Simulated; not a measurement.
# TbRh2Si2 with antiparallel moments: unfolded bands, part 3 of 3

Wanted: the spectral function A(k,E) of TbRh2Si2 with antiparallel moments along the parent's path. Spin–orbit coupling is left out of the bands unless a step names it.

DFT, LDA+U, plane-wave PAW, default files, scalar-relativistic.

So far. Step 2 (Effective bands): At this lattice the functional leaves a pressure of -5.8 GPa, which narrows the bands against the functional's own equilibrium. At the Fermi level the DOS is 3.79 states/eV a cell, and on the broadened curves Rh 4d holds 41 % of the total there.

In doubt: a part-filled 4f shell, where there is one, can sit in one of many states, so energies may not be the lowest and differences between runs may mislead; derivatives with an open 4f shell can jump between states, which bears on forces and vibrations.

**3. The host crystal**

System of this step: TbSi2Rh2. It takes space group I4/mmm (No. 139, tetragonal). Conventional cell: a = 4.037 Å, b = 4.037 Å, c = 9.950 Å, α = 90.00°, β = 90.00°, γ = 90.00°. Tb has 10 Si at 3.11 to 3.75 Å and 8 Rh at 3.20 Å nearest. Rh has 4 Si at 2.38 Å and 4 Rh at 2.85 Å and 4 Tb at 3.20 Å nearest. Nearest to Si lie 4 Rh at 2.38 Å and 1 Si at 2.45 Å and 5 Tb at 3.11 to 3.75 Å. Farther neighbours are not listed.

The perfect host is the reference for the supercell.

input.yaml

```yaml
crystal:
  lattice:
    - [-2.0185, 2.0185, 4.975]
    - [2.0185, -2.0185, 4.975]
    - [2.0185, 2.0185, -4.975]
  atoms:
    - { symbol: Tb, position: [0.0, 0.0, 0.0], spin: 6.0 }
    - { symbol: Rh, position: [0.25, 0.75, 0.5], spin: 0.6 }
    - { symbol: Rh, position: [0.75, 0.25, 0.5], spin: 0.6 }
    - { symbol: Si, position: [0.623, 0.623, 0.0] }
    - { symbol: Si, position: [0.377, 0.377, 0.0] }
magnetization:
  spin_polarized: true
kpoints:
  mp_grid: { grid: [14, 14, 14] }
  band_path:
    path:
      - [0.0, 0.0, 0.0]
      - [0.0, 0.0, 0.5]
      - [0.25, 0.25, 0.25]
      - [0.0, 0.5, 0.0]
      - [0.0, 0.0, 0.0]
      - [0.5, 0.5, -0.5]
      - [0.291154, 0.708846, -0.291154]
    npoints: 11
scf:
  occupations: { method: fermi_dirac, width: 0.05 }
  n_extra_bands: 12
hamiltonian:
  xc: lda
  pseudopotentials: { kind: paw }
  hubbard: [{ species: Tb, l: f, u_eff: 6 }]
output:
  forces: true
  stress: true
  dos:
    projected: true
    de: 0.05
    e_range: [-30, 12]
    nscf_kmesh: { grid: [20, 20, 20] }
  fatbands: true
```

On the command line:

```bash
$ dft run input.yaml --threads 4 --pin off --max-ram 12288MiB --backend cpu --events-out ev --progress --plain --runs-dir out
```

Numbers of over 12 decimals in the logs are rounded to 6 here.

The program printed:

```text
basis.fft_grid_basis auto: the FFT boxes are laid along the combinations [[1, 0, 1], [0, 1, 1], [0, 0, 1]] of the cell's own vectors, 4.037, 4.037 and 5.736 Å long. The dense box has 27×27×40 points. Along the cell's own vectors, as sized, it would have 40×40×40, 2.19 times as many. Of the 16 symmetry operations that the crystal satisfies within crystal.symmetry.tolerance (time reversal apart; of a slab, those that k [...]
[...]
Crystal: 5 atoms, lattice volume = 81.079 Å³
Basis set: ecut = 420 eV, 1621 PW (Γ), FFT grids on a1+a3, a2+a3, a3
Bands: 43, of which v1, the nominal top of the filled ones, is band 31 counted from 1 (30 counted from 0)
Symmetry: 16 space group operations
[...]
k-points: 244 of 2744
[...]
Starting moments: Σ|m| = 1.2 μB on 2 of 5 sites
[...]
SCF iter   1: F=—  HF=-23514.716147 eV  |F-HF|=—  |Δ(HF+E_count)|=         —  Δρ=6.73e-2 (↑6.73e-2 ↓6.34e-2)  dr2=1.05e1  dr2_m=8.76e-1  M=6.260 μB ∫|m|=6.343 μB  β_m=0.30  ethr=3.10e-3  ⟨swp⟩=6.0  Hψ=83877  notcnv=0  defer=35
[...]
SCF iter   8: F=—  HF=-23513.463792 eV  |F-HF|=—  |Δ(HF+E_count)|=   4.17e-5  Δρ=4.43e-5 (↑4.43e-5 ↓3.30e-5)  dr2=9.33e-6  dr2_m=9.19e-8  M=6.190 μB ∫|m|=6.228 μB  β_m=0.93  ethr=1.13e-7  ⟨swp⟩=2.0  Hψ=34213  notcnv=0
Symmetry: 8 space group operations
k-points: 428 of 2744
[...]
SCF iter   1: F=—  HF=-23513.473286 eV  |F-HF|=—  |Δ(HF+E_count)|=         —  Δρ=1.44e-2 (↑2.15e-4 ↓1.44e-2)  dr2=2.61e-2  dr2_m=3.92e-2  M=6.187 μB ∫|m|=6.224 μB  ethr=1.64e-6  ⟨swp⟩=8.5  Hψ=210513  notcnv=0  defer=841
[...]
SCF iter   7: F=-23513.477610 eV  HF=-23513.477610 eV  |F-HF|=7.63e-9  |Δ(HF+E_count)|=   1.36e-7  Δρ=5.56e-6 (↑3.56e-6 ↓5.56e-6)  dr2=5.51e-8  dr2_m=4.18e-9  M=6.184 μB ∫|m|=6.222 μB  ethr=1.64e-10  ⟨swp⟩=4.2  Hψ=147749  notcnv=0
SCF 1 converged in 7 iterations: F = -23513.477610 eV  dr2 = 5.51e-8
[...]
NSCF: frozen V_eff on 67 k-points
[...]
SCF converged after 15 iterations (8 of them in the search for the orbital order of the open f shells)
Magnetization: 6.1844 μB (33.5922 up, 27.4078 down)
Absolute magnetization: 6.2220 μB (∫|ρ↑−ρ↓|, with the PAW one-centre terms)
[...]
Per-site moments (μB) at R_I (Å): [(6.076509, 1.281176), (0.00301152, 0.982335), (0.00301152, 0.982335), (-0.00273546, 0.982335), (-0.00273546, 0.982335)]
Free energy (F): -23513.477610 eV
[...]
Internal energy: -23513.459281 eV  (E = F + TS)
E sigma→0 (E₀):  -23513.468446 eV
Entropy (-TS):   -0.018329 eV (-3.666 meV/atom)
Fermi energy:    16.045083 eV
[...]
--- Forces (eV/Å), atoms counted from 1 ---
  atom   1  Tb    -0.00000000     0.00000000    -0.00000000
  atom   2  Rh    -0.00000000     0.00000000     0.01649565
  atom   3  Rh     0.00000000     0.00000000    -0.01649565
  atom   4  Si    -0.00000000     0.00000000     0.02798063
  atom   5  Si     0.00000000     0.00000000    -0.02798063
  max |Σ_I F_I| component: 3.47e-18 eV/Å
--- Stress (GPa, compression-positive) ---
       -6.217861       0.000000       0.000000
        0.000000      -6.062122      -0.000000
        0.000000      -0.000000      -5.095408
  P = ⅓ Tr σ = -5.7918 GPa (-57.918 kbar)
--- Band table (eV; the first three rows and the last of 856) ---
  k-point 0 ↑: bands = [... 27 lower, 13.4595, 13.9314, 14.1627, 14.7242, 14.9910, 15.0311, 15.2470, 16.0010, ... 8 higher]
  k-point 1 ↑: bands = [... 27 lower, 13.7375, 13.8367, 14.1679, 14.6226, 14.7132, 15.0235, 15.2262, 16.1949, ... 8 higher]
  k-point 2 ↑: bands = [... 27 lower, 13.7240, 14.0342, 14.1181, 14.2592, 14.3660, 15.0878, 15.1799, 16.4552, ... 8 higher]
  k-point 427 ↓: bands = [... 27 lower, 16.1227, 17.5652, 17.9082, 17.9492, 18.1088, 18.2045, 18.2542, 18.3609, ... 8 higher]
Occupation matrices written to <dir>
```

Run time: 3.1 min. Hardware: 4 threads of Intel Xeon Platinum 8488C (Sapphire Rapids), shared host; peak memory 5 GiB; 11 min of CPU time.

Numbers from this step:

| Quantity | Value |
| --- | --- |
| free energy | -23513.4776 eV |
| energy at zero smearing | -23513.4684 eV |
| smearing term TS | 0.01833 eV |
| magnetization | 6.184 μB |
| absolute magnetization | 6.222 μB |
| site moments | 6.077, 0.003012, 0.003012, -0.002735, -0.002735 μB |
| symmetry operations | 8 |
| pressure | -5.792 GPa |
| share of occupied states in no projected shell | 0.0089 of the occupied states in the window |
| DOS at the Fermi level | 2.227 states/eV/cell |

Electronic bands along the path, in eV, zero at the Fermi level; # counts the bands kept:

```tsv
point	up #20	up #21	up #22	up #23	down #14	down #15	down #16	down #17
Γ	-1.05	-1.01	-0.80	-0.04	-0.84	-0.84	-0.40	-0.03
0.55 of the way	-1.87	-1.11	-0.97	0.20	-1.73	-1.03	-0.74	0.40
X	-1.83	-1.62	-1.55	0.52	-1.84	-1.45	-1.32	0.56
0.45 of the way	-1.83	-1.63	-1.57	0.56	-1.85	-1.45	-1.35	0.60
P	-1.84	-1.63	-1.60	0.64	-1.86	-1.41	-1.41	0.69
0.55 of the way	-2.19	-1.44	-0.42	1.12	-2.16	-1.30	-0.28	1.29
N	-2.16	-1.55	-0.26	1.80	-2.12	-1.40	-0.01	1.78
0.45 of the way	-1.91	-1.34	-0.18	0.21	-1.89	-1.19	0.00	0.41
Γ	-1.05	-1.01	-0.80	-0.04	-0.84	-0.84	-0.40	-0.03
0.55 of the way	-0.69	-0.67	-0.04	0.46	-0.58	-0.58	-0.03	0.74
M	-0.35	-0.14	-0.04	1.21	-0.33	-0.03	0.08	1.52
0.45 of the way	-1.30	0.27	0.78	1.69	-1.29	0.37	0.95	1.79
S	-2.60	-0.11	0.19	0.67	-2.59	0.11	0.37	0.70
```

Of the projections kept (Tb s, Tb d, Tb f, Rh s, Rh d, Si s, Si p, not projected), the largest for each band there; the rest of the weight can lie on other orbitals:

```tsv
point	up #20	up #21	up #22	up #23	down #14	down #15	down #16	down #17
Γ	Tb d 0.45	Tb d 0.44	Tb d 0.90	Rh d 1.00	Tb d 0.40	Tb d 0.40	Tb d 0.94	Rh d 1.00
X	Rh d 0.99	Si p 0.54	Tb d 0.56	Rh d 0.71	Rh d 0.99	Si p 0.58	Tb d 0.53	Rh d 0.70
P	Rh d 0.99	Si p 0.42	Si p 0.43	Rh d 0.71	Rh d 0.98	Si p 0.46	Si p 0.46	Rh d 0.70
N	Rh d 0.74	Rh d 0.47	Tb d 0.49	Tb d 0.63	Rh d 0.68	Rh d 0.47	Tb d 0.45	Tb f 0.74
Γ	Tb d 0.45	Tb d 0.44	Tb d 0.90	Rh d 1.00	Tb d 0.40	Tb d 0.40	Tb d 0.94	Rh d 1.00
M	Si p 0.56	Tb s 0.39	Rh d 1.00	Tb d 0.57	Si p 0.53	Rh d 1.00	Tb s 0.40	Tb d 0.59
```

Maxima picked by a test of local sharpness, so broad peaks and shoulders can be missing; peaks within 0.45 eV of a curve's cut are left out. Valence peaks, by row:

```tsv
photon energy (eV)	binding energy (eV)	height (% of the maximum within 13 eV)	main shell	its share (%)
21.2	9.4	8.391	Rh 4d	41.92
21.2	8.4	13.49	Tb 4f	49.07
21.2	3.85	100	Rh 4d	90.03
21.2	3.2	79.02	Rh 4d	90.96
21.2	2.4	93.86	Rh 4d	94.07
150	8.5	100	Tb 4f	99.12
150	7.55	28.66	Tb 4f	96.23
150	4	29.89	Tb 4f	78.71
150	2.45	7	Rh 4d	76.39
1487	23.2	16.2	Tb 5p	99.28
1487	21.4	17.3	Tb 5p	99.12
1487	8.5	100	Tb 4f	96.54
1487	7.55	31.29	Tb 4f	85.85
1487	3.95	60.37	Rh 4d	60.49
1487	2.4	39.77	Rh 4d	94.14
9252	23.2	342.6	Tb 5p	99.86
9252	21.4	365.5	Tb 5p	99.83
9252	9.4	40.42	Si 3s	51.84
9252	8.45	81	Tb 4f	73.6
9252	3.9	100	Rh 4d	71.01
9252	2.45	82.17	Rh 4d	85.79
```

The spectra weight each projected shell by its atomic cross section (Dirac–Hartree–Slater) and angular factor, for unpolarised light with the analyser at 60° from the beam. Broadening, on top of any smearing of the DOS itself: a Gaussian of 0.3 eV and a Lorentzian of 0.05 eV plus 0.05 times the binding energy (full widths), Fermi edge at 300 K. Curves are cut 10 eV under the photon energy, above any shell that the free atom's threshold puts out of reach, or at the lower edge of the window: 11.2 eV at 21.2 eV, 24.9 eV at 150 eV, 24.9 eV at 1486.7 eV and 24.9 eV at 9251.7 eV. Dipole terms alone, which is rough above 3 keV; no background, satellites or final-state effects.

Share of each shell in the spectrum's area (%), by photon energy:

```tsv
shell	21.2 eV	150 eV	1486.7 eV	9251.7 eV
Tb 5p	0.0	2.8	16.9	71.3
Tb 5d	11.3	0.1	2.2	2.4
Tb 4f	2.3	79.8	37.2	4.6
Rh 5s	0.0	0.2	0.4	2.0
Rh 4d	84.3	12.1	40.3	15.1
Si 3s	0.6	1.7	2.0	3.4
Si 3p	1.4	3.3	0.7	0.2
```

At this lattice the functional leaves a pressure of -5.8 GPa, which narrows the bands against the functional's own equilibrium. At the Fermi level the DOS is 2.23 states/eV a cell, and on the broadened curves Rh 4d holds 38 % of the total there.

**4. What came out**

| Property | Result |
| --- | --- |
| least gap of the main run, on its meshes and path | under 0.05 eV or none |
| weight of the stored levels near the edges (6 eV each way at most) held by levels of under half a state | 0 %, in 0.0 levels a point |
| strongest listed peak within 13 eV of the zero, at 1486.7 eV | 8.4 eV binding, mostly Tb 4f |
| strongest listed peak within 13 eV of the zero, at 21.2 eV | 3.9 eV binding, mostly Rh 4d |
| Tb 4f centre of the filled part | -7.76 eV (8.0 states an atom) |

In words: In TbRh2Si2 with antiparallel moments, 72 % of the unfolded weight of the stored levels near the edges (6 eV each way at most) lies in levels of weight 0.8 or more, which follow one band of the small cell, and 0 % in levels under 0.5 (counting the strongest levels, 40 or so a point); close or degenerate levels can share a band's weight without a visible splitting, and the cell has no clear gap on its mesh. At 21.2 eV the valence spectrum has its highest listed peaks within 10.8 eV at 0.5 eV (Rh 4d), 2.5 eV (Rh 4d) and 3.9 eV (Rh 4d). At 1486.7 eV the valence spectrum has its highest listed peaks within 13 eV at 2.5 eV (Rh 4d), 4.0 eV (Rh 4d) and 8.4 eV (Tb 4f). The shell named is the one with most of the intensity, cross sections included, not always the one with most states there. The state is magnetic, reached from one typed start. Band theory can't give the multiplets or the screened and unscreened peaks that open f shells show in photoemission, so the f part is a rough guide. Spin–orbit coupling is left out, which matters for the heavy atoms here. Point labels of the unfolded spectra are those of the small cell's ideal zone; band tables of other cells use their own zones, and a strained cell shifts the points a little. In an ordered cell, fractional weights come from the new period, which folds the small cell's bands onto each other and mixes them.

[Logs are printed without paths, hosts, clocks, repeated set-up lines and the standing remarks that a program may print on its own settings, such as how far it seeks lower states.]

[Hosts, paths, dates, database ids (printed as entryN), source tags and the programs' standing remarks are cut or masked in the printed files.]

[Maps of the electrostatic potential energy from the program leave out the sawtooth potential of an applied field or a dipole correction, so their vacuum need not be flat; work functions include it.]
